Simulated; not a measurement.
# As2O3 (layers cut from the bulk crystal): band gap by G0W0 on PBE

How far does one-shot GW move the PBE gap of As2O3 (layers cut from the bulk crystal)?

Calculated with an electronic-structure code; PBE, then G0W0 on it, plane waves, PAW.

This is a report of a sequence of runs, with most program output left out.

### Step 1. The starting structure

The cell holds 10 atoms: 4 As and 6 O. Cell: a = 8.198 Å, b = 4.633 Å, c = 27.500 Å, α = 90.0°, β = 90.0°, γ = 90.0°. It derives from As2O3. Vacuum lies along c.

The structure was relaxed with PBE-D3(BJ). The runs that relaxed it are not among those shown. The Coulomb interaction is cut off across the vacuum.

### Step 2. Bands along the symmetry lines

Levels along a band path and on the mesh show where this functional puts the band edges.

This step: DFT, PBE, plane waves, PAW; PAW set soft_1.

File input.yaml:

```yaml
crystal:
  lattice:
    - [8.1980609223, 0.0, 0.0]
    - [0.0, 4.6331609726, 0.0]
    - [0.0, 0.0, 27.5]
  atoms:
    - { symbol: As, position: [0.9488585396, 0.2116718492, 0.4605879414] }
    - { symbol: O, position: [0.1648331366, 0.1516713981, 0.4609818847] }
    - { symbol: O, position: [0.876744529, 0.8542996462, 0.4772318831] }
    - { symbol: As, position: [0.5269211592, 0.6654450571, 0.4830646558] }
    - { symbol: O, position: [0.4713715781, 0.0441320493, 0.4865871534] }
    - { symbol: O, position: [0.3421022779, 0.5441320493, 0.5134128466] }
    - { symbol: As, position: [0.2865526968, 0.1654450571, 0.5169353442] }
    - { symbol: O, position: [0.936729327, 0.3542996462, 0.5227681169] }
    - { symbol: O, position: [0.6486407194, 0.6516713981, 0.5390181153] }
    - { symbol: As, position: [0.8646153164, 0.7116718492, 0.5394120586] }
  periodic: [true, true, false]
kpoints:
  mp_grid: { grid: [2, 4, 1] }
  band_path:
    path: [[0, 0, 0], [0.5, 0, 0], [0.5, 0.5, 0], [0, 0.5, 0], [0, 0, 0]]
    npoints: 10
hamiltonian:
  xc: pbe
  pseudopotentials: { kind: paw, paw: { folder: soft_1 } }
scf:
  occupations: { method: fermi_dirac, width: 0.02 }
  n_extra_bands: 7
output:
  eigenvalues: true
  write_density: true
  write_potential: true
  elf: true
  volumetric_format: npy
```

On the command line:

```sh
$ dft run input.yaml --threads 8 --pin off --max-ram 17510MiB --backend cpu --events-out ev --progress --plain --runs-dir out
```

The job ended after 25 s (8 threads of Arm Neoverse V1, shared host; peak memory 3.4 GiB).

This step gave:

```yaml
filled_bands: 48
gap: 3.971 eV
valence_top_at: Γ
conduction_bottom_at: X
least_direct_gap: 4.027 eV
cell_height: 27.5 Å
thickness_between_outer_atoms: 2.168 Å
ionisation_potential_top_face: 6.189 eV
electron_affinity_top_face: 2.218 eV
```

Over mesh and path the gap is 3.971 eV, from k = Γ to k = (0.500, 0.000, 0.000). The least direct gap found is 4.027 eV, at k = (0.500, 0.000, 0.000). The program's warnings for this run: xc potential rough in thin density.

The electronic bands at the labelled points (eV, zero at the top of the highest nominally filled band):

```csv
point,band 45,band 46,band 47,band 48,band 49,band 50,band 51,band 52
Γ,-1.23,-0.84,-0.71,0.00,4.08,4.38,4.57,5.08
halfway,-1.21,-1.02,-0.58,-0.03,4.02,4.14,4.80,4.98
X,-1.30,-1.14,-0.50,-0.06,3.97,4.00,4.90,4.92
halfway,-1.13,-1.06,-0.68,-0.32,4.13,4.19,4.35,4.89
S,-1.13,-1.13,-0.60,-0.60,4.19,4.19,4.55,4.55
halfway,-1.21,-1.21,-0.59,-0.59,4.30,4.30,4.58,4.58
Y,-1.30,-1.30,-0.60,-0.60,4.40,4.40,4.64,4.64
halfway,-1.18,-1.05,-0.76,-0.27,4.32,4.32,4.60,4.90
Γ,-1.23,-0.84,-0.71,0.00,4.08,4.38,4.57,5.08
```

Valence density in the ca plane at fractional y = 0.152, with atoms of O and As within 0.2 Å of it. It is the smooth field of the valence electrons, not physical close to the nuclei.

Values in e/Å³, 12 rows by 16 columns, each cell a mean:
```
 0  0  0  0  0  0  0  2  9  0  0  0  0  0  0  0
 0  0  0  0  0  0  0  1  1  0  0  0  0  0  0  0
 0  0  0  0  0  0  0  0  0  0  0  0  0  0  0  0
 0  0  0  0  0  0  0  0  0  0  0  0  0  0  0  0
 0  0  0  0  0  0  0  0  0  0  0  0  0  0  0  0
 0  0  0  0  0  0  0  0  1  1  0  0  0  0  0  0
 0  0  0  0  0  0  0  0  1  1  0  0  0  0  0  0
 0  0  0  0  0  0  0  0  0  3  1  0  0  0  0  0
 0  0  0  0  0  0  0  0  1 15  3  0  0  0  0  0
 0  0  0  0  0  0  0  1  4  2  1  0  0  0  0  0
 0  0  0  0  0  0  0  1  3  0  0  0  0  0  0  0
 0  0  0  0  0  0  0  1  1  0  0  0  0  0  0  0
```
Columns run along c (16.0 Å, from fractional 0.17 to 0.75 of the cell), rows up along a (8.2 Å). Atoms in or near the plane, at fractional coordinates: O at (0.46, 0.16), As at (0.52, 0.29).

Electrostatic potential energy in the ca plane at fractional y = 0.152, with atoms of O and As within 0.2 Å of it. With pseudopotentials it is smooth inside the atoms' cores, unlike the true potential.

Values in eV, 12 rows by 16 columns, each cell a mean:
```
  0   0   0   0   0   0  -2 -14  -9  -9  -1   0   0   0   0   0
  0   0   0   0   0   0  -1 -12 -17  -4   0   0   0   0   0   0
  0   0   0   0   0   0  -1  -3  -4  -1   0   0   0   0   0   0
  0   0   0   0   0   0   0  -1  -1   0   0   0   0   0   0   0
  0   0   0   0   0   0   0   0   0   0   0   0   0   0   0   0
  0   0   0   0   0   0   0   0  -6  -5   0   0   0   0   0   0
  0   0   0   0   0   0   0   1 -12 -13  -3  -1   0   0   0   0
  0   0   0   0   0   0   0   0  -6 -17 -14  -1   0   0   0   0
  0   0   0   0   0   0   1   0 -12  -6 -12  -1   0   0   0   0
  0   0   0   0   0   0   0  -9 -22 -17 -11  -1   0   0   0   0
  0   0   0   0   0   0   0 -10 -19  -5  -2   0   0   0   0   0
  0   0   0   0   0   0  -1 -14 -19  -5   0   0   0   0   0   0
```
Columns run along c (16.0 Å, from fractional 0.17 to 0.75 of the cell; values clipped at the 3rd and 97th percentile), rows up along a (8.2 Å). Atoms in or near the plane, at fractional coordinates: O at (0.46, 0.16), As at (0.52, 0.29).

### Step 3. G0W0 on the 2×4×1 mesh

G0W0 replaces the xc potential by a self-energy built once from the orbitals of the start. Levels are corrected in the window of bands that the input names, at points of the mesh.

This step: G0W0 on PBE, plane waves, PAW; PAW set soft_1.

input.yaml: that of step 2 with these lines changed.

```diff
@@ -19,5 +19,2 @@
   mp_grid: { grid: [2, 4, 1] }
-  band_path:
-    path: [[0, 0, 0], [0.5, 0, 0], [0.5, 0.5, 0], [0, 0.5, 0], [0, 0, 0]]
-    npoints: 10
 hamiltonian:
@@ -26,9 +23,9 @@
 scf:
-  occupations: { method: fermi_dirac, width: 0.02 }
-  n_extra_bands: 7
-output:
-  eigenvalues: true
-  write_density: true
-  write_potential: true
-  elf: true
-  volumetric_format: npy
+  occupations: { method: fixed }
+  convergence: { dr2_threshold: 1.0e-10 }
+gw:
+  n_empty_bands: 838
+  ecut_chi: 50.0
+  qp_bands: [v3, c3]
+  qp_kpoints: band_edges
+  screening: { model: contour_deformation }
```

It took 13 min on 8 threads; peak memory 11 GiB; 1.5 h of CPU time.

Numbers from this step:

* bands summed: 886
* plane waves in the screening matrix: 867
* q-points in the mesh: 8
* G0W0 gap over the corrected points: 6.590 eV
* k of the valence top: 0, 0, 0
* k of the conduction bottom: -0.5, 0, 0
* starting gap on the mesh: 3.971 eV
* Z at the valence top: 0.7870
* Z at the conduction bottom: 0.8266
* least direct G0W0 gap over the corrected points: 6.645 eV

Over all 6 irreducible mesh points the G0W0 gap is 6.590 eV, from k = Γ to k = (-0.500, 0.000, 0.000). The PBE gap of this run on the mesh is 3.971 eV. Other states bound it: the two that bound the G0W0 gap lie 3.998 eV apart in PBE, so state for state the correction is 6.590 − 3.998 = +2.592 eV, while gap against gap it is 6.590 − 3.971 = +2.619 eV.

Labels follow the order of the start: v1 is the top filled band, c1 the lowest empty one; levels that stay degenerate share a row, the window can cut a multiplet, doubted levels are not marked in this list, bands outside the window were not corrected, and the list may be a part of the corrected levels. Levels before and after the correction, in eV, zero at the valence-band top of each column:

```csv
,conduction bottom,valence top
Kohn-Sham,3.97,0.00
G0W0,6.59,0.00
```

```csv
,level,occupation,energy (eV)
Kohn-Sham,Γ v3,2,-0.840
Kohn-Sham,Γ v2,2,-0.708
Kohn-Sham,Γ v1,2,0.000
Kohn-Sham,Γ c1,0,4.078
Kohn-Sham,Γ c2,0,4.380
Kohn-Sham,Γ c3,0,4.566
Kohn-Sham,(-0.5 0 0) v3,2,-1.142
Kohn-Sham,(-0.5 0 0) v2,2,-0.499
Kohn-Sham,(-0.5 0 0) v1,2,-0.056
Kohn-Sham,(-0.5 0 0) c1,0,3.971
Kohn-Sham,(-0.5 0 0) c2,0,3.998
Kohn-Sham,(-0.5 0 0) c3,0,4.904
G0W0,Γ v3,2,-0.948
G0W0,Γ v2,2,-0.776
G0W0,Γ v1,2,0.000
G0W0,Γ c1,0,6.699
G0W0,Γ c2,0,7.024
G0W0,Γ c3,0,7.307
G0W0,(-0.5 0 0) v3,2,-1.284
G0W0,(-0.5 0 0) v2,2,-0.563
G0W0,(-0.5 0 0) v1,2,-0.055
G0W0,(-0.5 0 0) c1,0,6.622
G0W0,(-0.5 0 0) c2,0,6.590
G0W0,(-0.5 0 0) c3,0,7.611
```

The parts of the quasiparticle energy for the two states that bound the G0W0 gap, in eV on the run's own scale (QP = start + Σx + Σc − Vxc, with Σc at the quasiparticle energy):

```csv
edge,k,band,start,Σx,Σc,Vxc,Z,QP
valence top,Γ,48,−6.189,−22.446,2.689,−18.755,0.787,−7.191
conduction bottom,"(-0.500, 0.000, 0.000)",50,−2.191,−8.724,−2.920,−13.233,0.827,−0.601
```

### Step 4. Spin-orbit coupling in PBE

This run has two-component orbitals with spin-orbit coupling.

This step: DFT, PBE with spin-orbit coupling, plane waves, PAW; PAW set soft_1.

input.yaml: that of step 3 with these lines changed.

```diff
@@ -19,13 +19,19 @@
   mp_grid: { grid: [2, 4, 1] }
+  band_path:
+    path: [[0.0, 0.0, 0.0], [0.5, 0.0, 0.0], [0.5, 0.5, 0.0], [0.0, 0.5, 0.0]]
+    npoints: 1
 hamiltonian:
   xc: pbe
-  pseudopotentials: { kind: paw, paw: { folder: soft_1 } }
+  pseudopotentials: { kind: paw_fr, paw: { folder: soft_1 } }
 scf:
   occupations: { method: fixed }
-  convergence: { dr2_threshold: 1.0e-10 }
-gw:
-  n_empty_bands: 838
-  ecut_chi: 50.0
-  qp_bands: [v3, c3]
-  qp_kpoints: band_edges
-  screening: { model: contour_deformation }
+  n_extra_bands: 14
+magnetization:
+  noncollinear: true
+  spin_orbit: true
+output:
+  eigenvalues: true
+  write_density: true
+  write_potential: true
+  elf: true
+  volumetric_format: npy
```

Wall time 95 s (8 threads); peak memory 8.9 GiB; 12 min of CPU time.

Numbers from this step:

```
gap                             : 3.937 eV
valence top at                  : Γ
conduction bottom at            : X
least direct gap                : 3.994 eV
cell height                     : 27.5 Å
thickness between outer atoms   : 2.168 Å
ionisation potential (top face) : 6.190 eV
electron affinity (top face)    : 2.253 eV
```

Over mesh and listed points the gap is 3.937 eV, from k = Γ to k = (0.500, 0.000, 0.000). The least direct gap found is 3.994 eV, at k = (0.500, 0.000, 0.000). PBE+SOC against PBE: 3.937 − 3.971 = −0.034 eV, with the same mesh, set of files (read in its fully relativistic form for the spin-orbit run) and cutoff, and both edges at the same k points. The spin-orbit run sees mesh and listed points alone, so its gap is an upper bound: the coupling can move an edge off these points, the more so as this crystal has no centre of inversion, and the change over the zone, its sign included where it is small, is not known. The program's warnings for this run: xc potential rough in thin density.

### Step 5. The runs together

Each gap is the least one over the points named; times are wall times on shared hosts, not benchmarks. A G0W0 time includes the run's own self-consistent start. Runs with listed points see these and the mesh alone, so an edge that moves elsewhere is missed. Rows marked * are further runs, not shown as steps, whose inputs differ from the G0W0 step on the same start in the columns given; solver thresholds can differ too. Symmetry makes (0.500, 0.000, 0.000) and (-0.500, 0.000, 0.000) one point.

```csv
level,mesh,"files, cutoff","bands summed, screening",points,gap (eV),valence top,conduction bottom,least direct gap (eV),time
PBE,2×4×1,"soft_1 PAW, 420 eV",-,mesh and path,3.971,Γ,"(0.500, 0.000, 0.000)",4.027,25 s
PBE+SOC,2×4×1,"soft_1 PAW, 420 eV",-,mesh and listed points,3.937,Γ,"(0.500, 0.000, 0.000)",3.994,95 s
G0W0@PBE*,2×4×1,"soft_1 PAW, 420 eV","399, 28 eV",all 6 irreducible mesh points,6.796,Γ,"(-0.500, 0.000, 0.000)",6.842,2.4 min
G0W0@PBE,2×4×1,"soft_1 PAW, 420 eV","886, 50 eV",all 6 irreducible mesh points,6.590,Γ,"(-0.500, 0.000, 0.000)",6.645,13 min
```

### Step 6. Results

```yaml
pbe_gap_over_mesh_and_path: 3.971 eV, from k = Γ to k = (0.500, 0.000, 0.000)
g0w0_pbe_gap_over_all_6_irreducible_mesh_points: 6.590 eV, from k = Γ to k = (-0.500, 0.000, 0.000)
pbe_soc_gap_over_mesh_and_listed_points: 3.937 eV
gw_settings: 2×4×1 mesh, 838 empty bands, screening to 50 eV, PAW set soft_1 files
known_limits: finite bands, screening cutoff and k mesh; no spin-orbit coupling in G0W0; screening cutoff under 40 eV in some runs
```

What this shows: Over all 6 irreducible mesh points the G0W0 gap is 6.590 eV, from k = Γ to k = (-0.500, 0.000, 0.000). The PBE gap of this run on the mesh is 3.971 eV. Other states bound it: the two that bound the G0W0 gap lie 3.998 eV apart in PBE, so state for state the correction is 6.590 − 3.998 = +2.592 eV, while gap against gap it is 6.590 − 3.971 = +2.619 eV. The valence state moves by −7.191 − (−6.189) = −1.002 eV and the conduction state by −0.601 − (−2.191) = +1.590 eV, on the run's own scale; how far single levels stand from their limit in bands is not shown. Both edges that PBE shows over mesh and path lie at k points where levels were corrected. Levels at other points were not corrected, so a lower G0W0 gap elsewhere in the zone is not ruled out. From 399 bands and 28 eV to 886 bands and 50 eV the gap moves by 6.590 − 6.796 = −0.206 eV; bands and screening cutoff rise together, so their parts are not told apart. Two runs can't test a law of convergence, so the limit is not known. PBE+SOC against PBE: 3.937 − 3.971 = −0.034 eV, with the same mesh, set of files (read in its fully relativistic form for the spin-orbit run) and cutoff, and both edges at the same k points. The spin-orbit run sees mesh and listed points alone, so its gap is an upper bound: the coupling can move an edge off these points, the more so as this crystal has no centre of inversion, and the change over the zone, its sign included where it is small, is not known. What spin-orbit coupling does to the G0W0 levels was not computed, so no sum with the G0W0 gap is formed. The G0W0 runs are scalar-relativistic. No pair of G0W0 runs that differ in the mesh alone is shown (2×4×1 is a supercell whose nearest images lie 16 Å apart), so the error from the mesh is not known here. G0W0 is shown with one set of atomic data (soft_1 PAW), so the error from the files is not known here. A screening cutoff under 40 eV is crude: G0W0@PBE with 399 bands at 28 eV.

[Paths, hosts, dates, memory and timing lines, banners, echoed tables and standing remarks are left out of the program output.]

[Logs are printed without paths, hosts, clocks, repeated set-up lines and the standing remarks that a program may print on its own settings, such as how far it seeks lower states.]

[Runs of the session that timed out or met a known fault of the program may be left out.]

[Cells called generated may have been cut or substituted from an entry of the Crystallography Open Database or the Materials Project.]

[Hosts, paths, dates, database ids (printed as entryN), source tags and the programs' standing remarks are cut or masked in the printed files.]
